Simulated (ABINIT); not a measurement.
# AlAs (F-43m): one start, several treatments of the self-energy, part 3 of 3

How much does the gap of AlAs (F-43m) depend on the approximation to the self-energy?

ABINIT 10.8.3.22 (patched build); LDA and many-body steps on it, plane waves. Known limits of the many-body steps: not at the basis limit; exchange with frozen shells missing; no spin-orbit coupling; coarse k mesh.

So far. Step 10 (One-shot Hartree-Fock): Against G0W0 in ABINIT (4×4×4 mesh, 43 bands, screening to 122.5 eV, Godby-Needs plasmon pole), the gap moves by +5.638 eV. Step 12 (G0W0, contour deformation): Against G0W0 in ABINIT (4×4×4 mesh, 43 bands, screening to 122.5 eV, Godby-Needs plasmon pole), the gap moves by +0.023 eV.

**13. Screening, 4×4×4 mesh, 43 bands, screening to 122.5 eV**

This step: RPA screening on LDA, plane waves, norm-conserving pseudopotentials.

Input file run.abi:

```
acell 3*1.0 Angstrom
rprim 
  0.000000000000 2.830400000000 2.830400000000
  2.830400000000 0.000000000000 2.830400000000
  2.830400000000 2.830400000000 -0.000000000000
ntypat 2
znucl 13 33
natom 2
typat 1 2
xred 
  0.000000000000 0.000000000000 0.000000000000
  0.250000000000 0.250000000000 0.250000000000
pp_dirpath "pseudos"
pseudos "Al.upf, As.upf"
ecut 34
ngkpt 4 4 4
nshiftk 1
shiftk 0 0 0
kptopt 1
chksymbreak 0
istwfk *1
occopt 1
irdwfk 1
optdriver 3
nband 43
ecuteps 4.5
inclvkb 2
awtr 1
symchi 1
gwcalctyp 1
nfreqre 0
nfreqim 16
indata_prefix "in"
outdata_prefix "out"
tmpdata_prefix "tmp"
```

Run with:

```console
$ abinit run.abi > log
```

Numbers of over 12 decimals in the logs are rounded to 6 here.

The log of the run:

```text
.Version 10.8.3.22 of ABINIT. v10.8.2 released Aug 2026.

 Symmetries : space group F-4 3 m (#216); Bravais cF (face-center cubic)
[... echo of the input left out ...]
== DATASET  1 ==================================================================
-   mpi_nproc: 1, omp_nthreads: -1 (-1 if OMP is not activated)

--- !DatasetInfo
iteration_state: {dtset: 1, }
dimensions: {natom: 2, nkpt: 8, mband: 43, nsppol: 1, nspinor: 1, nspden: 1, mpw: 2914, }
cutoff_energies: {ecut:  34.0, pawecutdg:  -1.0, }
[...]
No. of calculated frequencies >  15, stop printing
 For q-point:  0.000010 0.000020 0.000030
  dielectric constant =  15.6332
  dielectric constant without local fields =  17.5370

  Average fulfillment of the sum rule on Im[epsilon] for q-point    1 :     40.33  [%]
[... wings left out ...]
  q-point number  2        q = ( 0.250000, 0.000000, 0.000000) [r.l.u.]
--------------------------------------------------------------------------------
[... chi0 elements left out ...]
  [... further frequencies ...]

 No. of calculated frequencies >  15, stop printing
  Average fulfillment of the sum rule on Im[epsilon] for q-point    2 :     50.44  [%]

 [... 6 further q-points ...]
```

The job ended after 72 s (1 MPI rank of Arm Neoverse N1, shared host; peak memory 0.19 GiB).

Numbers from this step:

```
ε∞ with local fields, on this mesh, along the program's q direction : 15.63
the same without local fields                                       : 17.54
plasma frequency                                                    : 23.39 eV
plane waves in the screening matrix                                 : 137
```

**14. G0W0, analytic continuation**

This step: G0W0 on LDA, plane waves, norm-conserving pseudopotentials.

run.abi, as its differences from that of step 13:

```diff
@@ -23,11 +23,18 @@
 irdwfk 1
-optdriver 3
+optdriver 4
 nband 43
+gwcalctyp 1
+ecutsigx 34
+symsigma 1
+nkptgw 2
+kptgw 
+  0.0000000000 0.0000000000 0.0000000000
+  0.5000000000 0.5000000000 0.0000000000
+bdgw 
+  7 13
+  8 11
 ecuteps 4.5
-inclvkb 2
-awtr 1
-symchi 1
-gwcalctyp 1
-nfreqre 0
-nfreqim 16
+irdscr 1
+nomegasi 12
+omegasimax 25 eV
 indata_prefix "in"
```

Run with:

```console
$ abinit run.abi > log
```

The log of the run:

```text
.Version 10.8.3.22 of ABINIT. v10.8.2 released Aug 2026.

 Symmetries : space group F-4 3 m (#216); Bravais cF (face-center cubic)
[... echo of the input left out ...]
== DATASET  1 ==================================================================
-   mpi_nproc: 1, omp_nthreads: -1 (-1 if OMP is not activated)

--- !DatasetInfo
iteration_state: {dtset: 1, }
dimensions: {natom: 2, nkpt: 8, mband: 43, nsppol: 1, nspinor: 1, nspden: 1, mpw: 2914, }
cutoff_energies: {ecut:  34.0, pawecutdg:  -1.0, }
[...]
Band     E0 <VxcDFT>   SigX SigC(E0)      Z dSigC/dE  Sig(E)    E-E0       E
[...]
11   1.538  -9.156  -5.076  -3.440   0.785  -0.272  -8.660   0.495   2.033
       11   0.000   0.000   0.000   0.054   0.036   0.058   0.068   0.068   0.068

== END DATASET(S) ==============================================================
================================================================================

 -outvars: echo values of variables after computation  --------
           etotal      0.0000000000E+00
            nband          43
             nkpt           8
          spgroup         216
 [... the other variables as echoed above ...]

 Calculation completed.
```

The job ended after 13 s (1 MPI rank; peak memory 0.23 GiB).

This step gave:

```
G0W0 gap on the points computed              : 2.076 eV
starting gap on the mesh                     : 1.351 eV
k of the valence top                         : 0, 0, 0
k of the conduction bottom                   : 0.5, 0.5, 0
least direct G0W0 gap on the computed points : 2.772 eV
```

Against G0W0 in ABINIT (4×4×4 mesh, 43 bands, screening to 122.5 eV, Godby-Needs plasmon pole), the gap moves by −0.141 eV.

**15. The runs together**

Times are wall times on 1 MPI rank of Arm Neoverse N1, shared host, good to a factor of about two. A run's time includes the screening step that it read.

| run | mesh | bands | screening cutoff (eV) | DFT gap (eV) | gap on the mesh (eV) | direct (eV) | ε∞ used | time |
| --- | --- | --- | --- | --- | --- | --- | --- | --- |
| G0W0, Godby-Needs plasmon pole | 4×4×4 | 43 | 122.5 | 1.351 | 2.217 | 2.885 | 15.63 | 47 s |
| G0W0, Hybertsen-Louie plasmon pole | 4×4×4 | 43 | 122.5 | 1.351 | 2.170 | 2.795 | 15.63 | 48 s |
| G0W0, von der Linden-Horsch plasmon pole | 4×4×4 | 43 | 122.5 | 1.351 | 2.176 | 2.933 | 15.63 | 42 s |
| G0W0, Engel-Farid plasmon pole | 4×4×4 | 43 | 122.5 | 1.351 | 2.226 | 2.847 | 15.63 | 42 s |
| one-shot SEX | 4×4×4 | 43 | 122.5 | 1.351 | 0.814 | 2.578 | 15.63 | 39 s |
| one-shot COHSEX | 4×4×4 | 43 | 122.5 | 1.351 | 2.799 | 3.269 | 15.63 | 39 s |
| one-shot Hartree-Fock | 4×4×4 | - | - | 1.351 | 7.855 | 8.568 | - | 4.5 s |
| G0W0, contour deformation | 4×4×4 | 43 | 122.5 | 1.351 | 2.240 | 2.876 | 15.83 | 58 s |
| G0W0, analytic continuation | 4×4×4 | 43 | 122.5 | 1.351 | 2.076 | 2.772 | 15.63 | 85 s |

**16. Outcome**

```json
{
 "G0W0, Godby-Needs plasmon pole": "2.217 eV",
 "G0W0, Hybertsen-Louie plasmon pole": "2.170 eV",
 "G0W0, von der Linden-Horsch plasmon pole": "2.176 eV",
 "G0W0, Engel-Farid plasmon pole": "2.226 eV",
 "one-shot SEX": "0.814 eV",
 "one-shot COHSEX": "2.799 eV",
 "one-shot Hartree-Fock": "7.855 eV",
 "G0W0, contour deformation": "2.240 eV",
 "G0W0, analytic continuation": "2.076 eV",
 "known limits": "not at the basis limit; exchange with frozen shells missing; no spin-orbit coupling; coarse k mesh"
}
```

**Reading.** G0W0, Hybertsen-Louie plasmon pole: −0.047 eV against G0W0, Godby-Needs plasmon pole. G0W0, von der Linden-Horsch plasmon pole: −0.041 eV against G0W0, Godby-Needs plasmon pole. G0W0, Engel-Farid plasmon pole: +0.009 eV against G0W0, Godby-Needs plasmon pole. One-shot SEX: −1.403 eV against G0W0, Godby-Needs plasmon pole. One-shot COHSEX: +0.582 eV against G0W0, Godby-Needs plasmon pole. One-shot Hartree-Fock: +5.638 eV against G0W0, Godby-Needs plasmon pole. G0W0, contour deformation: +0.023 eV against G0W0, Godby-Needs plasmon pole. G0W0, analytic continuation: −0.141 eV against G0W0, Godby-Needs plasmon pole. Bare exchange alone opens the gap to 7.85 eV; against G0W0, correlation takes back 5.64 eV. Static COHSEX lies above G0W0: it lacks the factor Z and overstates the Coulomb hole of the filled states. Against experiment, by G0W0, Godby-Needs plasmon pole: the direct gap of 2.89 eV lies −0.13 eV from the measured 3.018 eV (direct, 300 K, quoted 2023). An exciton line or allowed optical edge lies below the quasiparticle gap by the binding energy; a forbidden edge can push the onset above it. These are gaps on the mesh, at modest bands and cutoff. The calculation has static nuclei and no excitons; a measured gap holds zero-point and thermal motion, which mostly lowers it. Bands and cutoff are finite, so the gap is not at the basis limit. The miss can reach some tenths of an eV and take either sign; the mesh is an error of its own. In the G0W0 runs levels were corrected at 2 k points alone, so a gap called «on the mesh» is the least over those, and an edge elsewhere would be missed. The 4×4×4 mesh is coarse for this cell, which bears on the long-range parts of exchange and screening. The norm-conserving file of at least one element keeps a d shell over frozen s and p shells of the same row. Exchange with those shells is missing from the self-energy, an error of 0.3 to 0.9 eV in cases checked, whose sign depends on which edge lies on those atoms. The many-body steps are scalar-relativistic: spin-orbit coupling is not in them.

[Paths, hosts, dates, memory and timing lines, banners, echoed tables and standing remarks are left out of the program output.]

[Logs are printed without paths, hosts, clocks, repeated set-up lines and the standing remarks that a program may print on its own settings, such as how far it seeks lower states.]

[Runs of the session that timed out or met a known fault of the program may be left out.]

[Hosts, paths, dates, database ids (printed as entryN), source tags and the programs' standing remarks are cut or masked in the printed files.]

[G0W0 gaps are taken among the corrected bands and points alone; a level outside them can change the order at an edge.]

[Where the unnamed code stands beside ABINIT at settings called matched, ABINIT's density can come from a denser mesh and the files from another edition; pairs whose starting gaps differed by over 0.03 eV were left out, so agreement reads better than it is.]
